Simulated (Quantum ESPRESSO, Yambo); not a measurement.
Two runs on PbSe (Clausthalite).

```xyz
2
Lattice="0.0000 3.0607 3.0607 3.0606 0.0000 3.0606 3.0606 3.0607 0.0000" Properties=species:S:1:pos:R:3 pbc="T T T"
Pb    0.0000    0.0000    0.0000
Se    3.0606    3.0606    3.0606
```

The cell and positions come from the Crystallography Open Database and are kept as given unless a step says otherwise. Spin-orbit coupling is left out unless a run names it.

The first (Yambo, G0W0 on PBE, norm-conserving files, 4×4×4 mesh, 107 bands, screening to 149.7 eV, Godby-Needs plasmon pole) moved the gap on the mesh from 0.30 eV to 0.32 eV.

What gap does the second give (Yambo, evGW0 on PBE, norm-conserving files, 4×4×4 mesh, 107 bands, screening to 149.7 eV, Godby-Needs plasmon pole, carried to self-consistency)?

0.34 eV, that is +0.02 eV from the first. Updating the levels in G widens the gap a little.

The 4×4×4 mesh is coarse for this cell, which bears on the long-range parts of exchange and screening.

Where an edge is built on 6p states of lead, bismuth or thallium, scalar-relativistic gaps usually stand too wide, by a few tenths to over one eV.

Wall times in the study that this comes from, which may hold more runs than are used here (PBE, PbSe, 2 atoms, cutoff 104 Ry), all on 4 MPI ranks of Arm Neoverse V1, shared host:

| program | run | k-mesh | bands | wall time |
| --- | --- | --- | --- | --- |
| Quantum ESPRESSO's pw.x | SCF | 6×6×6 | – | 18 s |
| Quantum ESPRESSO's pw.x | states at fixed density | 4×4×4 | 107 | 14 s |

Each time is that of one step. Some steps read the files of earlier runs, which need not all be listed here.

[Paths, hosts, dates, memory and timing lines, banners, echoed tables and standing remarks are left out of the program output.]

[Logs are printed without paths, hosts, clocks, repeated set-up lines and the standing remarks that a program may print on its own settings, such as how far it seeks lower states.]

[Runs of the session that timed out or met a known fault of the program may be left out.]

[Hosts, paths, dates, database ids (printed as entryN), source tags and the programs' standing remarks are cut or masked in the printed files.]

[This study's Quantum ESPRESSO runs used version 7.5.]
